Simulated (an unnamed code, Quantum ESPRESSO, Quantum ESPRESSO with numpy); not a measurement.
# Quantum ESPRESSO and the unnamed code on the carriers of KBr, part 2 of 4

Wanted: the same band-edge quantities of KBr from two programs at one cell.

Quantum ESPRESSO 7.5 and the unnamed code; DFT LDA, scalar-relativistic, plane waves, PseudoDojo norm-conserving pseudopotentials.

So far. Step 2 (Ground state, Quantum ESPRESSO): At this level the gap is 4.03 eV on the k-mesh of the self-consistent run, which can miss the band edges.

### Step 3. Bands over the whole zone, Quantum ESPRESSO

Transport needs the bands over the whole zone. They are solved at fixed density on 18×18×18 points, with empty bands.

File nscf.in:

```
&CONTROL
  verbosity = 'high'
  calculation = 'nscf'
  prefix      = 'x'
  outdir      = './tmp'
  pseudo_dir  = './pseudo'
/
&SYSTEM
  nbnd = 16
  ibrav       = 0
  nat         = 2
  ntyp        = 2
  ecutwfc     = 72.0
  occupations = 'fixed'
/
&ELECTRONS
  diago_full_acc = .true.
  diago_thr_init = 1.0d-9
  conv_thr         = 1.0d-12
  mixing_beta      = 0.7
  electron_maxstep = 100
/
ATOMIC_SPECIES
 K      39.0983  K.upf
 Br     79.9040  Br.upf
CELL_PARAMETERS angstrom
     3.827325953    0.000000000    0.000000000
     0.000000000    3.827325953    0.000000000
     0.000000000    0.000000000    3.827325953
ATOMIC_POSITIONS crystal
 K      0.000000000   0.000000000   0.000000000
 Br     0.500000000   0.500000000   0.500000000
K_POINTS automatic
 18 18 18 0 0 0
```

On the command line:

```sh
> OMP_NUM_THREADS=1 mpirun -n 4 pw.x -nk 4 -in nscf.in > nscf.out
```

The log of the run:

```text
[banner, memory and clock lines left out]
Program PWSCF v.7.5

     Atomic positions and unit cell read from directory:
     ./tmp/x.save/

     Message from routine setup:
     using ibrav=0 with symmetry is DISCOURAGED, use correct ibrav instead

     G-vector sticks info

     bravais-lattice index     =            0
     lattice parameter (alat)  =       7.2326  a.u.
     unit-cell volume          =     378.3406 (a.u.)^3
     number of atoms/cell      =            2
     number of atomic types    =            2
     number of electrons       =        16.00
     number of Kohn-Sham states=           16
     kinetic-energy cutoff     =      72.0000  Ry
     charge density cutoff     =     288.0000  Ry
     Exchange-correlation= SLA  PW   NOGX NOGC
                           (   1   4   0   0   0   0   0)

     celldm(1)=   7.232598  celldm(2)=   0.000000  celldm(3)=   0.000000
     celldm(4)=   0.000000  celldm(5)=   0.000000  celldm(6)=   0.000000

     crystal axes: (cart. coord. in units of alat)
               a(1) = (   1.000000   0.000000   0.000000 )
               a(2) = (   0.000000   1.000000   0.000000 )
               a(3) = (   0.000000   0.000000   1.000000 )

     reciprocal axes: (cart. coord. in units 2 pi/alat)
               b(1) = (  1.000000  0.000000  0.000000 )
               b(2) = (  0.000000  1.000000  0.000000 )
               b(3) = (  0.000000  0.000000  1.000000 )

     PseudoPot. # 1 for K  read from file:
     ./pseudo/K.upf
     Pseudo is Norm-conserving + core correction, Zval =  9.0
     Using radial grid of 2170 points,  6 beta functions with:
                l(1) =   0
                l(2) =   0
                l(3) =   1
                l(4) =   1
                l(5) =   2
                l(6) =   2

     PseudoPot. # 2 for Br read from file:
     ./pseudo/Br.upf
     Pseudo is Norm-conserving + core correction, Zval =  7.0
     Using radial grid of 1084 points,  6 beta functions with:
                l(1) =   0
                l(2) =   0
                l(3) =   1
                l(4) =   1
                l(5) =   2
                l(6) =   2

     atomic species   valence    mass     pseudopotential
     K                 9.00    39.09830     K ( 1.00)
     Br                7.00    79.90400     Br( 1.00)

     48 Sym. Ops., with inversion, found

   Cartesian axes

     site n.     atom                  positions (alat units)
         1        K      tau(   1) = (   0.0000000   0.0000000   0.0000000  )
         2        Br     tau(   2) = (   0.5000000   0.5000000   0.5000000  )

   Crystallographic axes

     site n.     atom                  positions (cryst. coord.)
         1        K      tau(   1) = (  0.0000000  0.0000000  0.0000000  )
         2        Br     tau(   2) = (  0.5000000  0.5000000  0.5000000  )

     number of k points=   220
                       cart. coord. in units 2pi/alat
        k(    1) = (   0.0000000   0.0000000   0.0000000), wk =   0.0003429
        k(    2) = (   0.0000000   0.0000000   0.0555556), wk =   0.0020576
        k(    3) = (   0.0000000   0.0000000   0.1111111), wk =   0.0020576
        k(    4) = (   0.0000000   0.0000000   0.1666667), wk =   0.0020576
        k(    5) = (   0.0000000   0.0000000   0.2222222), wk =   0.0020576
        k(    6) = (   0.0000000   0.0000000   0.2777778), wk =   0.0020576
        [...]

                       cryst. coord.
        k(    1) = (   0.0000000   0.0000000   0.0000000), wk =   0.0003429
        k(    2) = (   0.0000000   0.0000000   0.0555556), wk =   0.0020576
        k(    3) = (   0.0000000   0.0000000   0.1111111), wk =   0.0020576
        k(    4) = (   0.0000000   0.0000000   0.1666667), wk =   0.0020576
        k(    5) = (   0.0000000   0.0000000   0.2222222), wk =   0.0020576
        k(    6) = (   0.0000000   0.0000000   0.2777778), wk =   0.0020576
        [...]

     Dense  grid:    31343 G-vectors     FFT dimensions: (  40,  40,  40)

     The potential is recalculated from file :
     ./tmp/x.save/charge-density

     Starting wfcs are    9 randomized atomic wfcs +    7 random wfcs

     Band Structure Calculation
     Davidson diagonalization with overlap

     Computing kpt #:     1  of    55 on this pool

     Computing kpt #:     2  of    55 on this pool

     Computing kpt #:     3  of    55 on this pool

     Computing kpt #:     4  of    55 on this pool

     Computing kpt #:     5  of    55 on this pool

     Computing kpt #:     6  of    55 on this pool

     Computing kpt #:     7  of    55 on this pool

     Computing kpt #:     8  of    55 on this pool

     Computing kpt #:     9  of    55 on this pool

     Computing kpt #:    10  of    55 on this pool

     Computing kpt #:    11  of    55 on this pool

     Computing kpt #:    12  of    55 on this pool

     Computing kpt #:    13  of    55 on this pool

     Computing kpt #:    14  of    55 on this pool

     Computing kpt #:    15  of    55 on this pool

     Computing kpt #:    16  of    55 on this pool

[...]
Computing kpt #:    48  of    55 on this pool

     Computing kpt #:    49  of    55 on this pool

     Computing kpt #:    50  of    55 on this pool

     Computing kpt #:    51  of    55 on this pool

     Computing kpt #:    52  of    55 on this pool

     Computing kpt #:    53  of    55 on this pool

     Computing kpt #:    54  of    55 on this pool

     Computing kpt #:    55  of    55 on this pool

     ethr =  1.00E-09,  avg # of iterations = 47.3

     End of band structure calculation

          k = 0.0000 0.0000 0.0000 (  3887 PWs)   bands (ev):

   -24.6319  -9.7130  -8.2323  -8.2323  -8.2323   3.1967   3.1967   3.1967
     7.5528   8.8431   8.8431  13.3146  13.3146  13.3146  16.2442  16.2442

          k = 0.0000 0.0000 0.0556 (  3891 PWs)   bands (ev):

   -24.6312  -9.7178  -8.2311  -8.2311  -8.2272   3.0924   3.1962   3.1962
     7.6537   8.8700   8.9336  13.3023  13.3023  13.3297  16.0839  16.2894

          k = 0.0000 0.0000 0.1111 (  3887 PWs)   bands (ev):

   -24.6292  -9.7318  -8.2277  -8.2277  -8.2122   2.8179   3.1946   3.1946
     7.9156   8.9505   9.2020  13.2709  13.2709  13.3742  15.6658  16.4192

          k = 0.0000 0.0000 0.1667 (  3899 PWs)   bands (ev):

   -24.6261  -9.7536  -8.2224  -8.2224  -8.1881   2.4513   3.1921   3.1921
     8.2657   9.0833   9.6250  13.2346  13.2346  13.4449  15.1049  16.5998

     [... levels at further points cut ...]
          k =-0.5000-0.5000-0.5000 (  3912 PWs)   bands (ev):

   -24.5680  -9.1372  -8.4244  -8.4244  -8.4244   1.5746   1.5746   1.5746
    11.0011  11.0011  11.0011  13.3852  13.3852  13.3852  15.0713  15.0713

     highest occupied, lowest unoccupied level (ev):     3.5193    7.5528

     XML data file, pseudopotentials, collected wavefunctions
```

This step gave:

```
gap on the band mesh : 4.034 eV
```

### Step 4. Effective masses, Quantum ESPRESSO

The curvature is taken from levels at small steps around each extremum, in 13 directions and at two step lengths.

bands.in, as its differences from nscf.in of step 3:

```diff
@@ -2,3 +2,3 @@
   verbosity = 'high'
-  calculation = 'nscf'
+  calculation = 'bands'
   prefix      = 'x'
@@ -32,3 +32,12 @@
  Br     0.500000000   0.500000000   0.500000000
-K_POINTS automatic
- 18 18 18 0 0 0
+K_POINTS crystal
+ 212
+   0.000000000  0.000000000  0.000000000 1
+   0.004873103  0.000000000  0.000000000 1
+   0.000000000  0.004873103  0.000000000 1
+   0.000000000  0.000000000  0.004873103 1
+   0.003445804  0.003445804  0.000000000 1
+   0.003445804 -0.003445804  0.000000000 1
+   0.003445804  0.000000000  0.003445804 1
+   0.003445804  0.000000000 -0.003445804 1
+      [... 204 more points cut here ...]
```

On the command line:

```sh
> OMP_NUM_THREADS=1 mpirun -n 4 pw.x -nk 4 -in bands.in > bands.out
```

The log of the run:

```text
[banner, memory and clock lines left out]
Program PWSCF v.7.5

     Atomic positions and unit cell read from directory:
     ./tmp/x.save/

     Message from routine setup:
     using ibrav=0 with symmetry is DISCOURAGED, use correct ibrav instead

     G-vector sticks info

     bravais-lattice index     =            0
     lattice parameter (alat)  =       7.2326  a.u.
     unit-cell volume          =     378.3406 (a.u.)^3
     number of atoms/cell      =            2
     number of atomic types    =            2
     number of electrons       =        16.00
     number of Kohn-Sham states=           16
     kinetic-energy cutoff     =      72.0000  Ry
     charge density cutoff     =     288.0000  Ry
     Exchange-correlation= SLA  PW   NOGX NOGC
                           (   1   4   0   0   0   0   0)

     celldm(1)=   7.232598  celldm(2)=   0.000000  celldm(3)=   0.000000
     celldm(4)=   0.000000  celldm(5)=   0.000000  celldm(6)=   0.000000

     crystal axes: (cart. coord. in units of alat)
               a(1) = (   1.000000   0.000000   0.000000 )
               a(2) = (   0.000000   1.000000   0.000000 )
               a(3) = (   0.000000   0.000000   1.000000 )

     reciprocal axes: (cart. coord. in units 2 pi/alat)
               b(1) = (  1.000000  0.000000  0.000000 )
               b(2) = (  0.000000  1.000000  0.000000 )
               b(3) = (  0.000000  0.000000  1.000000 )

     PseudoPot. # 1 for K  read from file:
     ./pseudo/K.upf
     Pseudo is Norm-conserving + core correction, Zval =  9.0
     Using radial grid of 2170 points,  6 beta functions with:
                l(1) =   0
                l(2) =   0
                l(3) =   1
                l(4) =   1
                l(5) =   2
                l(6) =   2

     PseudoPot. # 2 for Br read from file:
     ./pseudo/Br.upf
     Pseudo is Norm-conserving + core correction, Zval =  7.0
     Using radial grid of 1084 points,  6 beta functions with:
                l(1) =   0
                l(2) =   0
                l(3) =   1
                l(4) =   1
                l(5) =   2
                l(6) =   2

     atomic species   valence    mass     pseudopotential
     K                 9.00    39.09830     K ( 1.00)
     Br                7.00    79.90400     Br( 1.00)

     48 Sym. Ops., with inversion, found

   Cartesian axes

     site n.     atom                  positions (alat units)
         1        K      tau(   1) = (   0.0000000   0.0000000   0.0000000  )
         2        Br     tau(   2) = (   0.5000000   0.5000000   0.5000000  )

   Crystallographic axes

     site n.     atom                  positions (cryst. coord.)
         1        K      tau(   1) = (  0.0000000  0.0000000  0.0000000  )
         2        Br     tau(   2) = (  0.5000000  0.5000000  0.5000000  )

     number of k points=   212
                       cart. coord. in units 2pi/alat
        k(    1) = (   0.0000000   0.0000000   0.0000000), wk =   0.0094340
        k(    2) = (   0.0048731   0.0000000   0.0000000), wk =   0.0094340
        k(    3) = (   0.0000000   0.0048731   0.0000000), wk =   0.0094340
        k(    4) = (   0.0000000   0.0000000   0.0048731), wk =   0.0094340
        k(    5) = (   0.0034458   0.0034458   0.0000000), wk =   0.0094340
        k(    6) = (   0.0034458  -0.0034458   0.0000000), wk =   0.0094340
        [...]

                       cryst. coord.
        k(    1) = (   0.0000000   0.0000000   0.0000000), wk =   0.0094340
        k(    2) = (   0.0048731   0.0000000   0.0000000), wk =   0.0094340
        k(    3) = (   0.0000000   0.0048731   0.0000000), wk =   0.0094340
        k(    4) = (   0.0000000   0.0000000   0.0048731), wk =   0.0094340
        k(    5) = (   0.0034458   0.0034458   0.0000000), wk =   0.0094340
        k(    6) = (   0.0034458  -0.0034458   0.0000000), wk =   0.0094340
        [...]

     Dense  grid:    31343 G-vectors     FFT dimensions: (  40,  40,  40)

     The potential is recalculated from file :
     ./tmp/x.save/charge-density

     Starting wfcs are    9 randomized atomic wfcs +    7 random wfcs

     Band Structure Calculation
     Davidson diagonalization with overlap

     Computing kpt #:     1  of    53 on this pool

     Computing kpt #:     2  of    53 on this pool

     Computing kpt #:     3  of    53 on this pool

     Computing kpt #:     4  of    53 on this pool

     Computing kpt #:     5  of    53 on this pool

     Computing kpt #:     6  of    53 on this pool

     Computing kpt #:     7  of    53 on this pool

     Computing kpt #:     8  of    53 on this pool

     Computing kpt #:     9  of    53 on this pool

     Computing kpt #:    10  of    53 on this pool

     Computing kpt #:    11  of    53 on this pool

     Computing kpt #:    12  of    53 on this pool

     Computing kpt #:    13  of    53 on this pool

     Computing kpt #:    14  of    53 on this pool

     Computing kpt #:    15  of    53 on this pool

     Computing kpt #:    16  of    53 on this pool

[...]
Computing kpt #:    46  of    53 on this pool

     Computing kpt #:    47  of    53 on this pool

     Computing kpt #:    48  of    53 on this pool

     Computing kpt #:    49  of    53 on this pool

     Computing kpt #:    50  of    53 on this pool

     Computing kpt #:    51  of    53 on this pool

     Computing kpt #:    52  of    53 on this pool

     Computing kpt #:    53  of    53 on this pool

     ethr =  1.00E-09,  avg # of iterations = 36.6

     End of band structure calculation

          k = 0.0000 0.0000 0.0000 (  3887 PWs)   bands (ev):

   -24.6319  -9.7130  -8.2323  -8.2323  -8.2323   3.1967   3.1967   3.1967
     7.5528   8.8431   8.8431  13.3146  13.3146  13.3146  16.2442  16.2442

          k = 0.0049 0.0000 0.0000 (  3887 PWs)   bands (ev):

   -24.6318  -9.7130  -8.2322  -8.2322  -8.2322   3.1959   3.1967   3.1967
     7.5536   8.8433   8.8438  13.3145  13.3145  13.3147  16.2429  16.2446

          k = 0.0000 0.0049 0.0000 (  3887 PWs)   bands (ev):

   -24.6318  -9.7130  -8.2322  -8.2322  -8.2322   3.1959   3.1967   3.1967
     7.5536   8.8433   8.8438  13.3145  13.3145  13.3147  16.2429  16.2446

          k = 0.0000 0.0000 0.0049 (  3887 PWs)   bands (ev):

   -24.6318  -9.7130  -8.2322  -8.2322  -8.2322   3.1959   3.1967   3.1967
     7.5536   8.8433   8.8438  13.3145  13.3145  13.3147  16.2429  16.2446

     [... levels at further points cut ...]
          k = 0.0106-0.0106-0.0106 (  3887 PWs)   bands (ev):

   -24.6318  -9.7135  -8.2325  -8.2325  -8.2309   3.1900   3.1942   3.1942
     7.5641   8.8494   8.8494  13.3111  13.3111  13.3203  16.2377  16.2377

     XML data file, pseudopotentials, collected wavefunctions
```

Numbers from this step:

| Quantity | Value |
| --- | --- |
| gap | 4.034 eV |
| least direct gap at the extrema | 4.356 eV |

Principal masses from central differences at 0.008 and 0.03 1/Å; none where several bands meet, where no mass tensor could be fitted or where the gap at the point is too small for a parabola; 0.04 and 0.08 1/Å away from Γ, extrapolated to zero step, since the plane-wave count jumps with k. Band extrema:

```
      band  point  k1    k2    k3  valleys in the zone  degeneracy  E - E_VBM (eV)  direct gap there (eV)  m1 (m_e)  m2 (m_e)  m3 (m_e)  DOS mass of one valley (m_e)  conductivity mass (m_e)  non-parabolicity (1/eV)
conduction      Γ   0     0     0                    1           1           4.034                  4.356     0.301     0.301     0.301                         0.301                    0.301                        -
conduction      M   0  -0.5  -0.5                    3           1           4.893                  4.893     0.486     0.486     0.566                         0.512                     0.51                        -
   valence      M   0  -0.5  -0.5                    3           1               0                  4.893     0.377      2.73      2.73                          1.41                    0.885                        -
   valence      Γ   0     0     0                    1           3         -0.3226                  4.356         -         -         -                             -                        -                        -
```

Cartesian directions of the cell. Directional masses, by row:

```
      band  point  branch from the edge  offset from the edge (eV)  m along 100 (m_e)  m along 010 (m_e)  m along 001 (m_e)  m along 110 (m_e)  m along 101 (m_e)  m along 011 (m_e)  m along 111 (m_e)
conduction      Γ                     1                          0              0.301              0.301              0.301              0.301              0.301              0.301              0.301
conduction      M                     1                          0              0.566              0.486              0.486              0.523              0.523              0.486               0.51
   valence      M                     1                          0              0.377               2.73               2.73              0.662              0.662               2.73              0.885
   valence      Γ                     1                          0                 60                 60                 60                  -                  -                  -               1.36
   valence      Γ                     2                          0                 60                 60                 60              0.913              0.913              0.913               1.36
   valence      Γ                     3                          0              0.293              0.293              0.293              0.429              0.429              0.429              0.507
```

The refined gap is 4.034 eV, within a few meV of the value on the ground-state mesh.

### Step 5. Transport from the interpolated bands, Quantum ESPRESSO

Boltzmann transport with one relaxation time: doping only moves the chemical potential, and τ drops out of the Seebeck and Hall coefficients.

This step: DFT LDA, scalar-relativistic, plane waves, PseudoDojo norm-conserving pseudopotentials (Quantum ESPRESSO with numpy post-processing).

Numbers from this step:

- hole density-of-states mass at 300 K: 3.13 m_e, all valleys
- electron density-of-states mass at 300 K: 0.305 m_e, all valleys; rough where light
- gap used: 4.034 eV

Mean of the diagonal. The Seebeck coefficient by n-type doping:

```
n-type doping (cm^-3)  300 K (μV/K)  600 K (μV/K)  900 K (μV/K)
               1.0e17          -539          -630          -684
               1.0e18          -342          -432          -486
               3.0e18          -251          -339          -392
               1.0e19          -159          -240          -291
               3.0e19         -90.8          -157          -204
               1.0e20         -44.2         -85.2          -121
               3.0e20         -22.6           -45           -68
               1.0e21         -19.8         -38.5             -
```

Mean of the diagonal. Seebeck coefficient against p-type doping:

```
p-type doping (cm^-3)  300 K (μV/K)  600 K (μV/K)  900 K (μV/K)
               1.0e17           842           952          1025
               1.0e18           643           753           826
               3.0e18           549           659           732
               1.0e19           445           555           628
               3.0e19           352           461           534
               1.0e20           253           359           431
               3.0e20           170           270           339
               1.0e21          98.9           184           245
```

Settings: bands on 18×18×18 points, 1452 star functions (5 a point), sums on 105×105×105; no shift of the gap.

The thermal density-of-states mass of electrons, 0.30 mₑ, agrees with 0.30 mₑ from the curvature and the valley count.

(Part 2 of 4 ends here.)

[Launcher and loader lines and one remark on files are left out of these logs.]

[Logs are printed without paths, hosts, clocks, repeated set-up lines and the standing remarks that a program may print on its own settings, such as how far it seeks lower states.]

[Hosts, paths, dates, database ids (printed as entryN), source tags and the programs' standing remarks are cut or masked in the printed files.]
